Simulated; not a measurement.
**Charge state −1 of V_C-V_C in C (Fd-3m)**

How does the lattice of C (Fd-3m) respond to V_C-V_C at charge −1, and which states lie at the filling edge? The model is a cell of 128 host atoms with 2 C taken out.

Calculated with an electronic-structure code; plane-wave PAW DFT, PBEsol; relaxation and single points of a defect supercell at fixed charge in a uniform background.

## 1. The structure

The cell holds 126 atoms: 126 C. Cell: a = 10.052 Å, b = 10.052 Å, c = 10.052 Å, α = 60.0°, β = 60.0°, γ = 60.0°. It derives from C (space group Fd-3m). Nearest the centre at fractional (0.406, 0.531, 0.531): C54 at 1.94 Å, C53 at 1.94 Å, C84 at 1.94 Å, C83 at 1.94 Å, C77 at 1.94 Å, C60 at 1.94 Å, C76 at 2.63 Å, C55 at 2.63 Å. The cell carries charge −1.

The host's dielectric constants go in as inputs: 5.87 for the electrons alone, 5.87 with the ions, from a response run on this crystal (DFPT, PBEsol) at that run's own cell.

The cell's shortest repeat is 10.1 Å.

Spin is on, and the cell's moment is fixed at 1 μB.

## 2. Relaxing the atoms, PBEsol

Each atom starts 0.05 Å or so off its site in a random direction: a symmetric start keeps its symmetry, and would miss off-centre moves and Jahn–Teller distortions. Forces are taken at one point at (¼, ¼, ¼). The cell holds 1 electron more than the neutral one, with a uniform background that keeps it neutral on the whole. The electron count is odd, so at least one spin is unpaired; this run locks the moment at 1 μB.

Input file qm1_M1.relax/input.yaml:

```yaml
crystal:
  lattice:
    - [0.0, 1.77688093, 1.77688093]
    - [1.77688093, 0.0, 1.77688093]
    - [1.77688093, 1.77688093, 0.0]
  atoms:
    - { symbol: C, position: [0.0, 0.0, 0.0] }
    - { symbol: C, position: [0.25, 0.25, 0.25] }
  supercell: [4, 4, 4]
  defects: [{ vacancy: 84 }, { vacancy: 53 }]
total_charge: -1
basis:
  ecutwfc: 420
  xc_grid: 2
hamiltonian:
  xc: pbesol
  pseudopotentials: { kind: paw, paw: { folder: soft_1 }, xc_functional: pbe }
kpoints:
  mp_grid: { grid: [1, 1, 1], shift: [0.25, 0.25, 0.25] }
magnetization:
  spin_polarized: true
  initial_magnetization: 1
  spin_locking: { lock_magnetization: hard }
scf:
  occupations: { method: fixed }
  max_iter: 60
output:
  forces: true
  charged_corrections:
    epsilon: 5.87
    static_epsilon: 5.87
    defect_position: [0.40625, 0.53125, 0.53125]
relax:
  f_tol: 0.02
  max_steps: 80
  random_displacement: { amplitude: 0.05, seed: 43 }
checkpoint:
  write: "../qm1_M1.relax.run"
  compress: false
  write_wavefunctions: true
  write_every: 100000
```

On the command line:

```bash
> dft run input.yaml --threads 4 --pin off --max-ram 15073MiB --backend cpu --events-out ev --progress --plain --runs-dir out
```

Numbers of over 12 decimals in the logs are rounded to 6 here.

What it wrote:

```text
[... repeated set-up lines and file paths are left out, and long positions are rounded to six places ...]
Engine: dft, aarch64-unknown-linux-gnu
Pseudopotentials: kind: paw
Pseudopotential: C, paw, valence charge 4, recommended cutoff 420 eV (normal), soft_1/C.paw
Functional definition: PBEsol
  exchange = pbesol_x
  correlation = pbesol_c
Crystal: 126 atoms, lattice volume = 718.100 Å³
Basis set: ecut = 420 eV, 14163 PW (Γ), exchange–correlation on 144×144×144 points (8 copies of the dense FFT grid, shifted against one another)
Bands: 379, of which v1, the nominal top of the filled ones, is band 253 counted from 1 (252 counted from 0)
Symmetry: 1 space group operations
k-points: 1
Non-local potential: C, projectors of the file, l = 0: 2, l = 1: 2, l = 2: 1
PAW form: soft (Blöchl's): semilocal exchange-correlation on the pseudo side does not see the compensation charge
PAW frozen core: C, regenerated for the run's functional, and the local potential with it (the file was generated under x = pbe(κ = 0.804, μ = 0.219515), c = pbe(β = 0.066725))
PAW one-centre angular grid: C, 110 points (default); XC on 64 Gauss nodes
Initial density: superposition of atomic densities (chi_scale 0.1, normalization cell)
Starting moments: Σ|m| = 1 μB on 126 of 126 sites
Initial wavefunctions: pseudopotential atomic-orbital guess
Functional: x = pbesol(κ = 0.804, μ = 0.123457), c = pbesol(β = 0.046)
SCF iter   1: F=—  HF=-31081.824247 eV  |F-HF|=—  |Δ(HF+E_count)|=         —  Δρ=6.90e-2 (↑6.87e-2 ↓6.90e-2)  dr2=9.49e1  dr2_m=1.06e-1  M=1.000 μB ∫|m|=1.002 μB  β_m=0.30  ethr=3.10e-3  ⟨swp⟩=5.0  Hψ=2560  notcnv=0  defer=248
preconditioner: auto → Resta (q_TF=auto, 2.573 Å⁻¹)  ε∞=4.3  [insulator: Δε(μ)=0.097 eV  Ē_g=17.077 eV  n_scr=180 (ndim 8)  ℏωp=31.1 eV  f_vac=0.000  ε∞_Penn≈4.3]
spin=Collinear: Resta preconditioning applied to the charge; magnetization (m = ρ↑ − ρ↓) channel mixes plain (no charge-response kernel on spin).
SCF iter   2: F=—  HF=-31064.730003 eV  |F-HF|=—  |Δ(HF+E_count)|=    1.71e1  Δρ=5.01e-2 (↑4.99e-2 ↓5.01e-2)  dr2=5.06e1  dr2_m=5.87e-2  M=1.000 μB ∫|m|=1.010 μB  β_m=0.65  ethr=3.10e-3  ⟨swp⟩=3.0  Hψ=1284  notcnv=0  defer=248
SCF iter   3: F=—  HF=-31047.123903 eV  |F-HF|=—  |Δ(HF+E_count)|=    1.76e1  Δρ=1.80e-2 (↑1.64e-2 ↓1.80e-2)  dr2=1.41e1  dr2_m=2.16e-1  M=1.000 μB ∫|m|=1.125 μB  β_m=0.50  ethr=3.10e-3  ⟨swp⟩=3.0  Hψ=1045  notcnv=0  defer=248
SCF iter   4: F=—  HF=-31045.322413 eV  |F-HF|=—  |Δ(HF+E_count)|=    1.80e0  Δρ=7.87e-3 (↑4.08e-3 ↓7.87e-3)  dr2=9.25e-1  dr2_m=6.01e-2  M=1.000 μB ∫|m|=1.098 μB  β_m=0.53  ethr=2.79e-3  ⟨swp⟩=3.0  Hψ=794  notcnv=0  defer=246
SCF iter   5: F=—  HF=-31045.297789 eV  |F-HF|=—  |Δ(HF+E_count)|=   2.46e-2  Δρ=3.62e-3 (↑3.14e-3 ↓3.62e-3)  dr2=2.76e-1  dr2_m=1.10e-2  M=1.000 μB ∫|m|=1.105 μB  β_m=0.74  ethr=1.83e-4  ⟨swp⟩=3.0  Hψ=603  notcnv=0  defer=249
SCF iter   6: F=—  HF=-31045.403145 eV  |F-HF|=—  |Δ(HF+E_count)|=   1.05e-1  Δρ=4.07e-3 (↑3.01e-3 ↓4.07e-3)  dr2=5.75e-1  dr2_m=1.22e-2  M=1.000 μB ∫|m|=1.107 μB  β_m=0.58  ethr=5.47e-5  ⟨swp⟩=3.0  Hψ=844  notcnv=0  defer=249
SCF iter   7: F=—  HF=-31045.372097 eV  |F-HF|=—  |Δ(HF+E_count)|=   3.10e-2  Δρ=1.61e-3 (↑1.61e-3 ↓1.21e-3)  dr2=1.09e-1  dr2_m=1.21e-3  M=1.000 μB ∫|m|=1.121 μB  β_m=0.60  ethr=5.47e-5  ⟨swp⟩=3.0  Hψ=657  notcnv=0  defer=249
SCF iter   8: F=—  HF=-31045.365825 eV  |F-HF|=—  |Δ(HF+E_count)|=   6.27e-3  Δρ=5.70e-4 (↑5.70e-4 ↓2.26e-4)  dr2=5.57e-3  dr2_m=4.36e-4  M=1.000 μB ∫|m|=1.126 μB  β_m=0.52  ethr=2.16e-5  ⟨swp⟩=2.5  Hψ=530  notcnv=0  defer=246
SCF iter   9: F=—  HF=-31045.365150 eV  |F-HF|=—  |Δ(HF+E_count)|=   6.74e-4  Δρ=3.29e-4 (↑1.98e-4 ↓3.29e-4)  dr2=1.44e-3  dr2_m=2.97e-4  M=1.000 μB ∫|m|=1.130 μB  β_m=0.66  ethr=1.10e-6  ⟨swp⟩=2.0  Hψ=721  notcnv=0  defer=242
SCF iter  10: F=—  HF=-31045.365432 eV  |F-HF|=—  |Δ(HF+E_count)|=   2.82e-4  Δρ=1.69e-4 (↑1.62e-4 ↓1.69e-4)  dr2=2.88e-4  dr2_m=1.43e-4  M=1.000 μB ∫|m|=1.138 μB  β_m=0.83  ethr=2.84e-7  ⟨swp⟩=2.5  Hψ=793  notcnv=0  defer=242
SCF iter  11: F=—  HF=-31045.365699 eV  |F-HF|=—  |Δ(HF+E_count)|=   2.67e-4  Δρ=2.23e-4 (↑1.42e-4 ↓2.23e-4)  dr2=9.58e-4  dr2_m=9.80e-5  M=1.000 μB ∫|m|=1.144 μB  β_m=0.65  ethr=5.70e-8  ⟨swp⟩=3.0  Hψ=1009  notcnv=0  defer=242  recentre
SCF iter  12: F=—  HF=-31045.365752 eV  |F-HF|=—  |Δ(HF+E_count)|=   5.36e-5  Δρ=1.07e-4 (↑1.07e-4 ↓6.24e-5)  dr2=4.96e-5  dr2_m=4.32e-5  M=1.000 μB ∫|m|=1.159 μB  β_m=0.83  ethr=5.70e-8  ⟨swp⟩=3.0  Hψ=983  notcnv=0  defer=243
SCF iter  13: F=—  HF=-31045.365938 eV  |F-HF|=—  |Δ(HF+E_count)|=   1.85e-4  Δρ=1.37e-4 (↑8.91e-5 ↓1.37e-4)  dr2=8.73e-5  dr2_m=7.58e-5  M=1.000 μB ∫|m|=1.184 μB  β_m=0.91  ethr=9.81e-9  ⟨swp⟩=3.5  Hψ=1099  notcnv=0  defer=244
SCF iter  14: F=—  HF=-31045.366138 eV  |F-HF|=—  |Δ(HF+E_count)|=   2.00e-4  Δρ=1.76e-4 (↑1.76e-4 ↓1.35e-4)  dr2=3.39e-4  dr2_m=1.20e-4  M=1.000 μB ∫|m|=1.201 μB  β_m=0.42  ethr=9.81e-9  ⟨swp⟩=3.5  Hψ=1035  notcnv=0  defer=244  recentre
SCF iter  15: F=-31045.366348 eV  HF=-31045.366276 eV  |F-HF|=7.16e-5  |Δ(HF+E_count)|=   1.38e-4  Δρ=1.63e-4 (↑1.41e-4 ↓1.63e-4)  dr2=6.66e-5  dr2_m=1.42e-4  M=1.000 μB ∫|m|=1.218 μB  β_m=0.49  ethr=9.81e-9  ⟨swp⟩=3.5  Hψ=1034  notcnv=0  defer=244
SCF iter  16: F=-31045.367331 eV  HF=-31045.367098 eV  |F-HF|=2.33e-4  |Δ(HF+E_count)|=   8.22e-4  Δρ=2.25e-4 (↑2.13e-4 ↓2.25e-4)  dr2=5.07e-5  dr2_m=3.08e-4  M=1.000 μB ∫|m|=1.279 μB  β_m=0.69  ethr=9.81e-9  ⟨swp⟩=4.0  Hψ=1303  notcnv=0  defer=249
SCF iter  17: F=-31045.370372 eV  HF=-31045.369744 eV  |F-HF|=6.29e-4  |Δ(HF+E_count)|=   2.65e-3  Δρ=3.45e-4 (↑3.45e-4 ↓3.35e-4)  dr2=5.16e-5  dr2_m=7.55e-4  M=1.000 μB ∫|m|=1.403 μB  β_m=0.79  ethr=9.81e-9  ⟨swp⟩=5.0  Hψ=1548  notcnv=0  defer=249
SCF iter  18: F=-31045.378744 eV  HF=-31045.377666 eV  |F-HF|=1.08e-3  |Δ(HF+E_count)|=   7.92e-3  Δρ=4.97e-4 (↑4.97e-4 ↓4.37e-4)  dr2=2.16e-4  dr2_m=1.41e-3  M=1.000 μB ∫|m|=1.655 μB  β_m=0.85  ethr=9.81e-9  ⟨swp⟩=5.5  Hψ=1729  notcnv=0  defer=249
SCF iter  19: F=-31045.387474 eV  HF=-31045.389368 eV  |F-HF|=1.89e-3  |Δ(HF+E_count)|=   1.17e-2  Δρ=3.65e-4 (↑3.65e-4 ↓2.22e-4)  dr2=2.63e-3  dr2_m=2.47e-4  M=1.000 μB ∫|m|=2.095 μB  β_m=0.95  ethr=9.81e-9  ⟨swp⟩=6.0  Hψ=2204  notcnv=0  defer=249
SCF iter  20: F=-31045.380560 eV  HF=-31045.385866 eV  |F-HF|=5.31e-3  |Δ(HF+E_count)|=   3.50e-3  Δρ=6.55e-4 (↑6.55e-4 ↓6.49e-4)  dr2=8.38e-3  dr2_m=1.77e-3  M=1.000 μB ∫|m|=2.265 μB  β_m=0.95  ethr=9.81e-9  ⟨swp⟩=6.0  Hψ=1724  notcnv=0  defer=249  recentre
[...]
[... the SCF cycles and remarks between the steps are left out from here to the last step ...]
relax step   2: F+E_penalty+E_count = -31051.27983549 eV  Δ(F+E_penalty+E_count) = -5.890e0 eV  max|allowed force component| = 2.289e0 eV/Å  Δτ_max = 0.0933 Å  (10 SCF iters, dr2 threshold 1.00e-4 eV, accepted)
relax step   3: F+E_penalty+E_count = -31052.75051089 eV  Δ(F+E_penalty+E_count) = -1.471e0 eV  max|allowed force component| = 2.824e-1 eV/Å  Δτ_max = 0.0555 Å  (10 SCF iters, dr2 threshold 1.00e-4 eV, accepted)
relax step   4: F+E_penalty+E_count = -31052.76108870 eV  Δ(F+E_penalty+E_count) = -1.058e-2 eV  max|allowed force component| = 7.232e-2 eV/Å  Δτ_max = 0.0144 Å  (9 SCF iters, dr2 threshold 4.99e-6 eV, accepted)
relax step   5: F+E_penalty+E_count = -31052.76209722 eV  Δ(F+E_penalty+E_count) = -1.009e-3 eV  max|allowed force component| = 1.559e-2 eV/Å  Δτ_max = 0.0045 Å  (11 SCF iters, accepted)
SCF iter   1: F=—  HF=-31052.762891 eV  |F-HF|=—  |Δ(HF+E_count)|=         —  Δρ=7.46e-5 (↑5.58e-5 ↓7.46e-5)  dr2=9.52e-5  dr2_m=4.59e-6  M=1.000 μB ∫|m|=2.383 μB  β_m=0.30  ethr=1.57e-7  ⟨swp⟩=4.0  Hψ=1422  notcnv=0  defer=247
SCF iter   2: F=—  HF=-31052.762178 eV  |F-HF|=—  |Δ(HF+E_count)|=   7.13e-4  Δρ=4.10e-5 (↑3.85e-5 ↓4.10e-5)  dr2=2.25e-5  dr2_m=1.55e-6  M=1.000 μB ∫|m|=2.383 μB  β_m=0.41  ethr=1.88e-8  ⟨swp⟩=2.0  Hψ=779  notcnv=0  defer=236
SCF iter   3: F=—  HF=-31052.762173 eV  |F-HF|=—  |Δ(HF+E_count)|=   4.43e-6  Δρ=2.63e-5 (↑1.81e-5 ↓2.63e-5)  dr2=7.63e-6  dr2_m=1.01e-6  M=1.000 μB ∫|m|=2.383 μB  β_m=0.48  ethr=4.45e-9  ⟨swp⟩=3.0  Hψ=999  notcnv=0  defer=236
SCF iter   4: F=—  HF=-31052.762173 eV  |F-HF|=—  |Δ(HF+E_count)|=   6.89e-7  Δρ=8.73e-6 (↑5.84e-6 ↓8.73e-6)  dr2=2.83e-7  dr2_m=2.94e-7  M=1.000 μB ∫|m|=2.383 μB  β_m=0.74  ethr=1.51e-9  ⟨swp⟩=2.0  Hψ=857  notcnv=0  defer=236
SCF iter   5: F=—  HF=-31052.762173 eV  |F-HF|=—  |Δ(HF+E_count)|=   5.15e-7  Δρ=6.69e-6 (↑2.67e-6 ↓6.69e-6)  dr2=2.54e-7  dr2_m=1.36e-7  M=1.000 μB ∫|m|=2.383 μB  β_m=0.87  ethr=1.98e-11  ⟨swp⟩=4.5  Hψ=2096  notcnv=0
SCF iter   6: F=—  HF=-31052.762174 eV  |F-HF|=—  |Δ(HF+E_count)|=   2.61e-7  Δρ=3.56e-6 (↑2.61e-6 ↓3.56e-6)  dr2=1.76e-7  dr2_m=4.07e-8  M=1.000 μB ∫|m|=2.383 μB  β_m=0.84  ethr=5.03e-11  ⟨swp⟩=3.0  Hψ=1019  notcnv=0  defer=236
iter 7 did not close the SCF: its close was put off for a magnetic moment that had not settled (scf_convergence_deferred on its scf_iter line)
SCF iter   7: F=-31052.762174 eV  HF=-31052.762174 eV  |F-HF|=9.44e-9  |Δ(HF+E_count)|=   5.20e-8  Δρ=1.11e-6 (↑1.10e-6 ↓1.11e-6)  dr2=1.85e-8  dr2_m=5.11e-9  M=1.000 μB ∫|m|=2.383 μB  β_m=0.90  ethr=1.98e-11  ⟨swp⟩=2.0  Hψ=2271  notcnv=0
SCF iter   8: F=-31052.762174 eV  HF=-31052.762174 eV  |F-HF|=8.85e-9  |Δ(HF+E_count)|=   1.05e-8  Δρ=6.51e-7 (↑6.51e-7 ↓5.80e-7)  dr2=1.15e-8  dr2_m=1.10e-9  M=1.000 μB ∫|m|=2.383 μB  ethr=3.66e-12  ⟨swp⟩=1.0  Hψ=1792  notcnv=0
SCF 6 converged in 8 iterations: F = -31052.762174 eV  dr2 = 1.15e-8
relax step   6: F+E_penalty+E_count = -31052.76217360 eV  Δ(F+E_penalty+E_count) = -7.638e-5 eV  max|allowed force component| = 3.002e-3 eV/Å  Δτ_max = 0.0011 Å  (8 SCF iters, accepted)
NSCF: frozen V_eff on 1 k-points
the band table was solved once a step of the walk had ended and its energy, with any forces and stress, was formed, with the checks that follow a solve (3671 applications of the Hamiltonian). They found nothing against the state; [...]
SCF converged after 8 iterations
Stability checked in part: among states of this total moment the steps that led to this state did not find it unstable. No probe was made; neither looks for a lower state of another moment (fixed_total_moment; see scf.lower_state_search)
Magnetization: 1.0000 μB (253.0000 up, 252.0000 down)
Absolute magnetization: 2.3874 μB (∫|ρ↑−ρ↓|, with the PAW one-centre terms)
Spin contamination: 0.5617 ħ² per cell (⟨S²⟩ above its minimum at these occupations)
Per-site moments (μB) at R_I (Å): [(-0.000255415, 0.634797), (0.000552067, 0.634565), (-0.000664425, 0.634713), [... 123 left out ...]
Free energy (F): -31052.762174 eV
Harris-Foulkes:  -31052.762174 eV  (|F-HF|=8.85e-9)
Internal energy: -31052.762174 eV  (E = F + TS)
E sigma→0 (E₀):  -31052.762174 eV
Fermi energy:    14.607148 (↑ 14.571281, ↓ 14.607148) eV
--- Per-component energies (eV) ---
  E_band       = 2121.988680
  E_kinetic    = 11357.628648
  E_local      = -7479.864309  (includes V_loc(G=0)·N_el)
  E_nonlocal   = 2900.151895
  E_hartree    = 1872.785753
  E_xc         = -5984.946103
  E_vxc        = -7414.965356  (∫ρ·V_xc dr)
  E_paw        = -12107.946620  (= ΣΔE_a)
  E_vpaw       = -986.536224  (= ΣTr[D̂ρ^β])
  E_aug_tail   = 0.002563  (compensation charges beyond the density's cutoff)
  E_ewald      = -21613.232662
  E_core_change = 2.658661  (= ΣΔE_core)
  E_smearing   = -0.000000  (= −TS)
  E_closure    = 0.000000  (closes the sum)
  E_deformation_potential = -21.467516  (in the stress; not in F)
  Σ components = -31052.762174   (vs F -31052.762174, Δ=0.00e0)
--- Forces (eV/Å), atoms counted from 1 ---
  atom   1  C     -0.00005242    -0.00062866    -0.00058758
  atom   2  C      0.00078316    -0.00042244     0.00050757
  [... 50 atoms left out ...]
  atom  53  C      0.00085694     0.00125474     0.00254984
  atom  54  C      0.00082616     0.00040518     0.00141836
  [... 5 atoms left out ...]
  atom  60  C     -0.00170572     0.00118770    -0.00076618
  [... 16 atoms left out ...]
  atom  77  C      0.00016226    -0.00037773    -0.00031509
  atom  78  C      0.00165573     0.00006732    -0.00010903
  [... 4 atoms left out ...]
  atom  83  C      0.00021008    -0.00041683    -0.00025273
  atom  84  C     -0.00009396    -0.00075074     0.00059465
  atom  85  C      0.00155345    -0.00132988    -0.00069556
  [... 3 atoms left out ...]
  atom  89  C      0.00098511    -0.00028121    -0.00300223
  [... 1 atom left out ...]
  atom  91  C     -0.00115165    -0.00048974    -0.00145096
  [... 35 atoms left out ...]
  max |Σ_I F_I| component: 3.09e-5 eV/Å
--- Charged-cell corrections in eV (Makov–Payne, q = -1.000 e, ε = 5.870) ---
  F (periodic)     = -31052.762174  (uncorrected; the corrections below are reported, never added to it)
  E_corr1          = +0.395605  (monopole, q²α_M/2εL)
  F Makov-Payne    = -31052.366569  (F + E_corr1; no measured alignment; for a localised charge, not one spread in a band: unchecked)
  no potential alignment in this run, which stands beside a crystal: run the host's input off dft write-host-input, and read the two finished runs by dft place-levels (neither reads a slab, a wire or a sheet, whose cell leaves a vacuum)
--- Band table (eV) ---
  k-point 0 ↑: bands = ["-8.3468", "-7.4850", "-6.9439", "-6.9303", [... 371 left out ...] "24.0052", "24.0372", "24.0559", "24.1325"]
  k-point 0 ↓: bands = ["-8.3415", "-7.4789", "-6.9355", "-6.9254", [... 371 left out ...] "24.0124", "24.0495", "24.0662", "24.1417"]
--- Relaxed structure (6 steps of the walk, 6 accepted, 0 SCFs on fresh bases) ---
  F+E_penalty+E_count = -31052.76217360 eV   max|allowed force component| = 3.002e-3 eV/Å
  atoms:
    - { symbol: C, position: [-0.000198, -0.000292, -0.000147] }
    - { symbol: C, position: [0.062524, 0.062219, 0.062363] }
    [... 50 atoms left out ...]
    - { symbol: C, position: [0.246517, 0.495066, 0.495220] }
    - { symbol: C, position: [0.246091, 0.499792, 0.758004] }
    [... 5 atoms left out ...]
    - { symbol: C, position: [0.246092, 0.757881, 0.499932] }
    [... 16 atoms left out ...]
    - { symbol: C, position: [0.565976, 0.303433, 0.563195] }
    - { symbol: C, position: [0.499557, 0.253549, 0.746099] }
    [... 4 atoms left out ...]
    - { symbol: C, position: [0.565976, 0.563054, 0.303576] }
    - { symbol: C, position: [0.565321, 0.566125, 0.566269] }
    - { symbol: C, position: [0.499575, 0.500578, 0.747935] }
    [... 3 atoms left out ...]
    - { symbol: C, position: [0.499561, 0.745965, 0.253687] }
    [... 1 atom left out ...]
    - { symbol: C, position: [0.499571, 0.747799, 0.500724] }
    [... 35 atoms left out ...]
```

It took 5 min on 4 threads of Arm Neoverse V2, shared host; peak memory 3.2 GiB; 20 min of CPU time.

Relaxation path:

| step | energy less that of the first step (eV) | largest force component (eV/Å) |
| --- | --- | --- |
| 1 | 0.0000 | 4.2214 |
| 2 | -5.8902 | 2.2886 |
| 3 | -7.3609 | 0.2824 |
| 4 | -7.3715 | 0.0723 |
| 5 | -7.3725 | 0.0156 |
| 6 | -7.3726 | 0.0030 |

The atoms that moved most (Å, from the sites as typed, ahead of the random displacement, the mean shift of all atoms taken out):

| atom | dx | dy | dz | length |
| --- | --- | --- | --- | --- |
| C53 | -0.066 | -0.056 | -0.056 | 0.103 |
| C84 | 0.056 | 0.049 | 0.049 | 0.090 |
| C83 | -0.056 | -0.036 | 0.032 | 0.074 |
| C77 | -0.056 | 0.032 | -0.036 | 0.074 |
| C60 | 0.059 | -0.026 | 0.032 | 0.072 |
| C54 | 0.059 | 0.032 | -0.026 | 0.072 |
| C48 | -0.003 | -0.029 | 0.033 | 0.044 |
| C59 | -0.003 | 0.033 | -0.029 | 0.044 |

The largest force component ends at 0.0030 eV/Å, within the tolerance of 0.02 eV/Å. The energy fell by 7.37 eV, counted from the randomly displaced start.

The atoms nearest to the centre after the run:

| atom | distance (Å) |
| --- | --- |
| C60 | 2.001 |
| C54 | 2.001 |
| C83 | 2.006 |
| C77 | 2.007 |
| C84 | 2.012 |
| C53 | 2.034 |
| C59 | 2.585 |
| C48 | 2.587 |
| C89 | 2.590 |
| C78 | 2.591 |
| C91 | 2.607 |
| C85 | 2.608 |
| C61 | 2.612 |
| C55 | 2.613 |
| C52 | 2.619 |
| C46 | 2.620 |

(Continued in part 2 of 2.)

[Logs are printed without paths, hosts, clocks, repeated set-up lines and the standing remarks that a program may print on its own settings, such as how far it seeks lower states.]

[Hosts, paths, dates, database ids (printed as entryN), source tags and the programs' standing remarks are cut or masked in the printed files.]

[A defect's name tells the site on which it was built; relaxed atoms can leave that site.]

[For some hosts the program warned that the k-mesh of the response run may be too coarse for force constants and the static dielectric constant; such warnings are not shown here.]
